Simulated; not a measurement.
System: EuSi2Rh2, space group I4/mmm.

It takes space group I4/mmm (No. 139, tetragonal). The conventional cell has a = 4.097 Å, b = 4.097 Å, c = 10.237 Å, α = 90.00°, β = 90.00°, γ = 90.00°. Nearest to Eu lie 10 Si at 3.19 to 3.79 Å and 8 Rh at 3.28 Å. Si has 4 Rh at 2.39 Å and 5 Si at 2.66 to 3.80 Å and 5 Eu at 3.19 to 3.79 Å nearest. Rh has 4 Si at 2.39 Å and 4 Rh at 2.90 Å and 4 Eu at 3.28 Å nearest. Farther neighbours are not listed.

```
Eu Si Rh
1.0
    -2.04874    2.04874    5.11872
     2.04874   -2.04874    5.11872
     4.09749    4.09749  -10.23744
Eu Si Rh
2 4 4
Cartesian
  0.0000 0.0000 0.0000
  2.0487 2.0487 -5.1187
  0.0000 0.0000 6.4473
  2.0487 2.0487 1.3286
  0.0000 0.0000 3.7901
  2.0487 2.0487 -1.3286
  0.0000 2.0487 2.5594
  2.0487 4.0975 -2.5594
  2.0487 0.0000 2.5594
  4.0975 2.0487 -2.5594
```

Method: PBE with U = 6 eV on Eu f; plane-wave spin-polarised DFT, collinear, PAW, self-consistent single point; PAW set soft_1. Settings: cutoff 420 eV, 10×10×5 k-mesh, Fermi-Dirac occupations, smearing width 0.05 eV, search for lower states off, initial order antiferro q=(0,0,1/2) +-, supercell matrix ([1, 0, 0], [0, 1, 0], [0, 0, 2]), start orbitals atoms, PAW set soft 1, starting moments 7 -7 0 0 0 0 0 0 0 0 μB. Functional: PBE with U = 6 eV on Eu f. The cell is a computed entry of a database, at its computed volume; whether it is the phase that this substance takes at low temperature was not checked, so the results belong to this structure alone. The program's own search for lower states was off in the run that this rests on. The 4f shell is half filled, so it carries no orbital moment to first order.

Question: Predict the site moment.

By Hund's rule a half-filled 4f shell holds seven parallel spins, so Eu carries about 7 μB. Opposed moments of equal size cancel, so the cell has no net moment. Symmetry leaves 3 kinds of site among the 10 atoms, and equivalent atoms carry values of equal size. Of the site moment by atom, the largest in size is 6.87 μB, on Eu1.

Site moment by atom:

| atom | site moment (μB) |
| --- | --- |
| Eu1 | 6.87 |
| Eu2 | -6.87 |
| Si3 | 0.00 |
| Si4 | 0.00 |
| Si5 | 0.00 |
| Si6 | 0.00 |
| Rh7 | 0.00 |
| Rh8 | 0.00 |
| Rh9 | 0.00 |
| Rh10 | 0.00 |

Run time: 41 s on 4 threads of Arm Neoverse V1, shared host (SCF, PBE+U, spin-polarised, EuSi2Rh2, 10 atoms, k-mesh 10×10×5, cutoff 420 eV).

[Logs and program files are shortened in this print: banners, set-up blocks, solver, clock and traceback lines can be left out without a mark of their own.]

[Logs are printed without paths, hosts, clocks, repeated set-up lines and the standing remarks that a program may print on its own settings, such as how far it seeks lower states.]

[Hosts, paths, dates, database ids (printed as entryN), source tags and the programs' standing remarks are cut or masked in the printed files.]

[Where a cell is said to come from a database of computed structures, the database is the Materials Project.]
